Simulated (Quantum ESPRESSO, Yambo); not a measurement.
# A GW chain in Yambo: MoSe2 (P6_3/mmc), part 3 of 3

Wanted: ground state, empty states, screening and self-energy for MoSe2 (P6_3/mmc).

Quantum ESPRESSO 7.5 and Yambo 5.3.0; PBE and many-body steps on it, plane waves. Known limits of the many-body steps: not at the basis limit; no spin-orbit coupling; coarse k mesh.

So far. Step 3 (Bands along the symmetry lines): The gap is 0.843 eV, as in the run before at this level. Step 4 (Empty states on the mesh, 3×3×1 mesh, 158 bands): On this mesh the gap is 1.184 eV. The earlier step found 0.843 eV, so this mesh misses an edge.

The database entry behind the starting cell has ideal inner coordinates that were not refined, so it need not match the best structure at ambient conditions.

## 6. Screening and self-energy, 3×3×1 mesh, 158 bands, screening to 95.2 eV

Now the one-shot GW correction: screening in the RPA, then the self-energy of the levels asked for.

This step: G0W0 on PBE, plane waves, norm-conserving pseudopotentials.

The input, gw1.in:

```
HF_and_locXC
gw0
dyson
ppa
em1d
rim_cut
RandQpts= 1000000
RandGvec= 1 RL
EXXRLvcs= 104 Ry
VXCRLvcs= 416 Ry
Chimod= "HARTREE"
% BndsRnXp
 1 | 158 |
%
NGsBlkXp= 7 Ry
% LongDrXp
 1 | 1 | 1 |
%
% GbndRnge
 1 | 158 |
%
DysSolver= "n"
ExtendOut
PPAPntXp= 27.21138 eV
% QPkrange
 1 | 1 | 61 | 64 |
 3 | 3 | 61 | 64 |
%
```

Command:

```sh
> OMP_NUM_THREADS=2 mpirun -n 4 yambo -F gw1.in -J gw1 -C gw1 > gw1.log
```

Output:

```text
 Yambo, version 5.3.0

 [02] CORE Variables Setup
 =========================

  [... cell, symmetries and grids as in the set-up ...]

  [02.05] Energies & Occupations
  ==============================

  [X] === General ===
  [X] Electronic Temperature                        :  0.000000  0.000000 [eV K]
  [X] Bosonic    Temperature                        :  0.000000  0.000000 [eV K]
  [X] Finite Temperature mode                       : no
  [X] El. density                                   :  0.10267E+25 [cm-3]
  [X] Fermi Level                                   :  13.56666 [eV]

  [X] === Gaps and Widths ===
  [X] Conduction Band Min                           :  1.183936 [eV]
  [X] Valence Band Max                              :  0.000000 [eV]
  [X] Filled Bands                                  :   62
  [X] Empty Bands                                   :   63  158
  [X] Direct Gap                                    :  1.441689 [eV]
  [X] Direct Gap localized at k                     :  3
  [X] Indirect Gap                                  :  1.183936 [eV]
  [X] Indirect Gap between kpts                     :  1  3
  [X] Last valence band width                       :  1.264848 [eV]
  [X] 1st conduction band width                     :  1.309470 [eV]

 [03] Transferred momenta grid and indexing
 ==========================================

 IBZ Q-points                                      :  3
 BZ  Q-points                                      :   9

 K/Q-points units:
 rlu = crystal or reduced units; cc = cartesian coordinates; iku = interal k-units

 Q [1]          [rlu]:  0.000000  0.000000  0.000000
 Q [2]          [rlu]: -0.83903E-17  0.33333       0.0000
 Q [3]          [rlu]:  0.333333  0.333333  0.000000

 [04] Coloumb potential Random Integration (RIM)
 ===============================================

  [04.01] RIM initialization
  ==========================

  * Diagonal components only detected *

  8 x (sBL volume)        :  0.270524 [a.u.]
  sBZ random points       :  1000000
  Points outside the sBZ  :   7981908
  RL volume               :  0.304340 [a.u.]
  Integrated volume       :  0.305030 [a.u.]

  [04.02] RIM integrals
  =====================

  Gamma point sphere radius             :  0.117315 [a.u.]
  Points outside the sphere             :   799865
  [Int_sBZ(q=0) 1/q^2]*(Vol_sBZ)^(-1/3) =:  7.613050
                                 should be <:  7.795600

  Summary of Coulomb integrals for non-metallic bands |Q|[au] RIM/Bare

  Q [1] 0.100000E-4 0.976583 * Q [2] 0.389222 1.110879
  Q [3] 0.674152 1.037922

 [05] Dipoles
 ============

  [05.01] Setup: observables and procedures
  =========================================

  [WARNING] [x,Vnl] slows the Dipoles computation. To neglect it rename the ns.kb_pp file

 [06] Dynamic Dielectric Matrix (PPA)
 ====================================

 [WR./gw1//ndb.pp]---------------------------------------------------------------
  Brillouin Zone Q/K grids (IBZ/BZ)                :   3   9   3   9
  RL vectors                                       :  17459 [WF]
  Coulomb cutoff potential                         : none
  Electronic Temperature                           :  0.000000 [K]
  Bosonic    Temperature                           :  0.000000 [K]
  PPA    diel. fun.  energies                      : Perdew, Burke & Ernzerhof(X)+Perdew, Burke & Ernzerhof(C)
  wavefunctions                                    : Perdew, Burke & Ernzerhof(X)+Perdew, Burke & Ernzerhof(C)
  Global Gauge                                     : length
  X matrix size                                    :  279
  X band range                                     :    1  158
  X e/h energy range                               : -1.000000 -1.000000 [eV]
  X Time ordering                                  : R
  X Hxc Kernel                                     : HARTREE
  X Drude frequency                                :  0.000000  0.000000
  X poles                                          :  100.0000 [o/o]
  RL vectors in the sum                            :  17459
  [r,Vnl] included                                 : yes
  Field direction                                  :  0.577350E-5  0.577350E-5  0.577350E-5
  BZ energy Double Grid                            : no
  BZ energy DbGd points                            : 0
  BZ Q point size factor                           : -1.000000
  X Optical Averaged directions                    : none

 [07] Local Exchange-Correlation + Non-Local Fock
 ================================================

 [VXC] Plane waves :  116841
 [EXS] Plane waves :  14605

 QP @ state[ 1 ] K range:  1  1
 QP @ state[ 1 ] b range:   61   64
 QP @ state[ 2 ] K range:  3  3
 QP @ state[ 2 ] b range:   61   64

 [xc] Functional : Perdew, Burke & Ernzerhof(X)+Perdew, Burke & Ernzerhof(C)
 [xc] LIBXC used to calculate xc functional
  PP Number of Atomic Species                      :  2
  NLCC RL compoments                               :  116841
  PP Number of Atomic Species                      :  2
  NLCC RL compoments                               :  116841

 [xc] E_xc :  -116.8913 [Ha]
      E_xc :  -233.7827 [Ry]

  Local XC kind (lXC) : Perdew, Burke & Ernzerhof(X)+Perdew, Burke & Ernzerhof(C)
  Non-Local XC kind (nlXC) : Hartree-Fock

  Corrections @ K [1] :  [eV]
 <61|nlXC|61> = -16.92666 -0.64150E-17 <61|lXC|61> = -14.86144 -0.18882E-15
 <62|nlXC|62> = -17.34485  0.84139E-17 <62|lXC|62> = -16.90853  0.37763E-15
 <63|nlXC|63> = -11.96661 -0.28927E-17 <63|lXC|63> = -16.45466  0.28323E-15
 <64|nlXC|64> = -11.96658 -0.59177E-17 <64|lXC|64> = -16.45464  0.37763E-15

  Corrections @ K [3] :  [eV]
 <61|nlXC|61> = -16.93107  0.26146E-17 <61|lXC|61> = -16.11876  0.94408E-16
 <62|nlXC|62> = -17.41808  0.68539E-17 <62|lXC|62> = -16.69631  0.18882E-15
 <63|nlXC|63> = -12.82701 -0.66048E-17 <63|lXC|63> = -17.61151 -0.16959E-24
 <64|nlXC|64> = -12.82701 -0.24282E-17 <64|lXC|64> = -17.61151  0.94408E-16

  [07.01] Hartree-Fock occupations report
  =======================================

  [Hartree-Fock] === General ===
  [Hartree-Fock] Electronic Temperature             :  0.000000  0.000000 [eV K]
  [Hartree-Fock] Bosonic    Temperature             :  0.000000  0.000000 [eV K]
  [Hartree-Fock] Finite Temperature mode            : no
  [Hartree-Fock] El. density                        :  0.10267E+25 [cm-3]
  [Hartree-Fock] Fermi Level                        :  13.56666 [eV]

  [Hartree-Fock] === Gaps and Widths ===
  [Hartree-Fock] Conduction Band Min                :  1.293333 [eV]
  [Hartree-Fock] Valence Band Max                   : -0.436313 [eV]
  [Hartree-Fock] Filled Bands                       :   62
  [Hartree-Fock] Empty Bands                        :   63  158
  [Hartree-Fock] Direct Gap                         :  2.558181 [eV]
  [Hartree-Fock] Direct Gap localized at k          :  2
  [Hartree-Fock] Indirect Gap                       :  1.729646 [eV]
  [Hartree-Fock] Indirect Gap between kpts          :  1  2
  [Hartree-Fock] Last valence band width            :  0.828535 [eV]
  [Hartree-Fock] 1st conduction band width          :  5.688128 [eV]

 [08] Dyson equation: Newton solver
 ==================================

  [08.01] G0W0 (W PPA)
  ====================

  [  GW  ] Bands range     :    1  158
  [GW/PPA] G damping       :  0.100000 [eV]

  QP @ state[ 1 ] K range:  1  1
  QP @ state[ 1 ] b range:   61   64
  QP @ state[ 2 ] K range:  3  3
  QP @ state[ 2 ] b range:   61   64

   Sc/G bands                                       :    1  158
   Sc/G damping                                     :  0.100000 ev
   Sc bands terminator                              : no
   Sx RL components                                 :  14605

   QP @ state[ 1 ] K range                          :  1  1
   QP @ state[ 1 ] b range                          :   61   64
   QP @ state[ 2 ] K range                          :  3  3
   QP @ state[ 2 ] b range                          :   61   64
   GF energies kind                                 : Perdew, Burke & Ernzerhof(X)+Perdew, Burke & Ernzerhof(C)
   GF WF`s kind                                     : Perdew, Burke & Ernzerhof(X)+Perdew, Burke & Ernzerhof(C)
   Xs energies kind                                 : Perdew, Burke & Ernzerhof(X)+Perdew, Burke & Ernzerhof(C)
   Xs WF`s kind                                     : Perdew, Burke & Ernzerhof(X)+Perdew, Burke & Ernzerhof(C)

 [11] Game Over & Game summary
```

This step gave:

* G0W0 gap on the points computed: 1.734 eV
* starting gap on the mesh: 1.184 eV
* k of the valence top: 0, 0, 0
* k of the conduction bottom: 0.3333, 0.3333, 0
* least direct G0W0 gap on the computed points: 1.990 eV
* Z at the valence top: 0.7831
* Z at the conduction bottom: 0.7759

The gap on the mesh goes from 1.18 eV to 1.73 eV, a correction of +0.55 eV. The start differs from the 0.84 eV found before because the two sample other k points.

Limits: finite bands, cutoff and mesh; no spin-orbit coupling; coarse k mesh. v1 is the top filled band, c1 the lowest empty one. The levels before and after the correction (eV, zero at the valence-band top of each column):

```csv
,conduction bottom,valence top
Kohn-Sham,1.18,0.00
G0W0,1.73,0.00
```

```csv
,level,energy (eV)
Kohn-Sham,Γ v2,-0.758
Kohn-Sham,Γ v1,0.000
Kohn-Sham,Γ c1-c2,2.493
Kohn-Sham,(0.333 0.333 0) v2,-0.469
Kohn-Sham,(0.333 0.333 0) v1,-0.258
Kohn-Sham,(0.333 0.333 0) c1-c2,1.184
G0W0,Γ v2,-1.159
G0W0,Γ v1,0.000
G0W0,Γ c1-c2,2.947
G0W0,(0.333 0.333 0) v2,-0.531
G0W0,(0.333 0.333 0) v1,-0.256
G0W0,(0.333 0.333 0) c1-c2,1.734
```

## 7. Where the time went

Times are wall times on the hardware named with each run, good to a factor of about two.

```csv
step,time,memory (GiB)
ground state,66 s,1.7
bands along the symmetry lines,58 s,1.5
empty states on the mesh,16 s,1.1
```

## 8. Summary of results

```
PBE gap                              : 0.84 eV, indirect
G0W0 gap on the mesh                 : 1.73 eV
G0W0 gap over the zone (rigid shift) : 1.39 eV
GW settings                          : 3×3×1 mesh, 158 bands, screening to 95.2 eV, Godby-Needs plasmon pole
known limits                         : not at the basis limit; no spin-orbit coupling; coarse k mesh
```

In words: G0W0 moves the gap on the mesh from 1.18 eV to 1.73 eV (+0.55 eV), with Z of 0.78 and 0.78 at the edges. The mesh misses the band edges by 0.34 eV in all; a rigid shift gives 1.39 eV for the zone. Only 2 of the mesh's irreducible points were corrected, so a valley elsewhere could overtake. Bands and cutoff are finite, so the gap is not at the basis limit. The miss can reach some tenths of an eV and take either sign; the mesh is an error of its own. In the G0W0 run levels were corrected at 2 k points alone, so a gap called «on the mesh» is the least over those, and an edge elsewhere would be missed. A denser mesh or path gives a starting gap of 0.84 eV: the GW mesh misses a band edge, so its gaps are not the fundamental one. The 3×3×1 mesh is coarse for this cell, which bears on the long-range parts of exchange and screening. The many-body steps are scalar-relativistic: spin-orbit coupling is not in them.

[Paths, hosts, dates, memory and timing lines, banners, echoed tables and standing remarks are left out of the program output.]

[Logs are printed without paths, hosts, clocks, repeated set-up lines and the standing remarks that a program may print on its own settings, such as how far it seeks lower states.]

[Runs of the session that timed out or met a known fault of the program may be left out.]

[Hosts, paths, dates, database ids (printed as entryN), source tags and the programs' standing remarks are cut or masked in the printed files.]
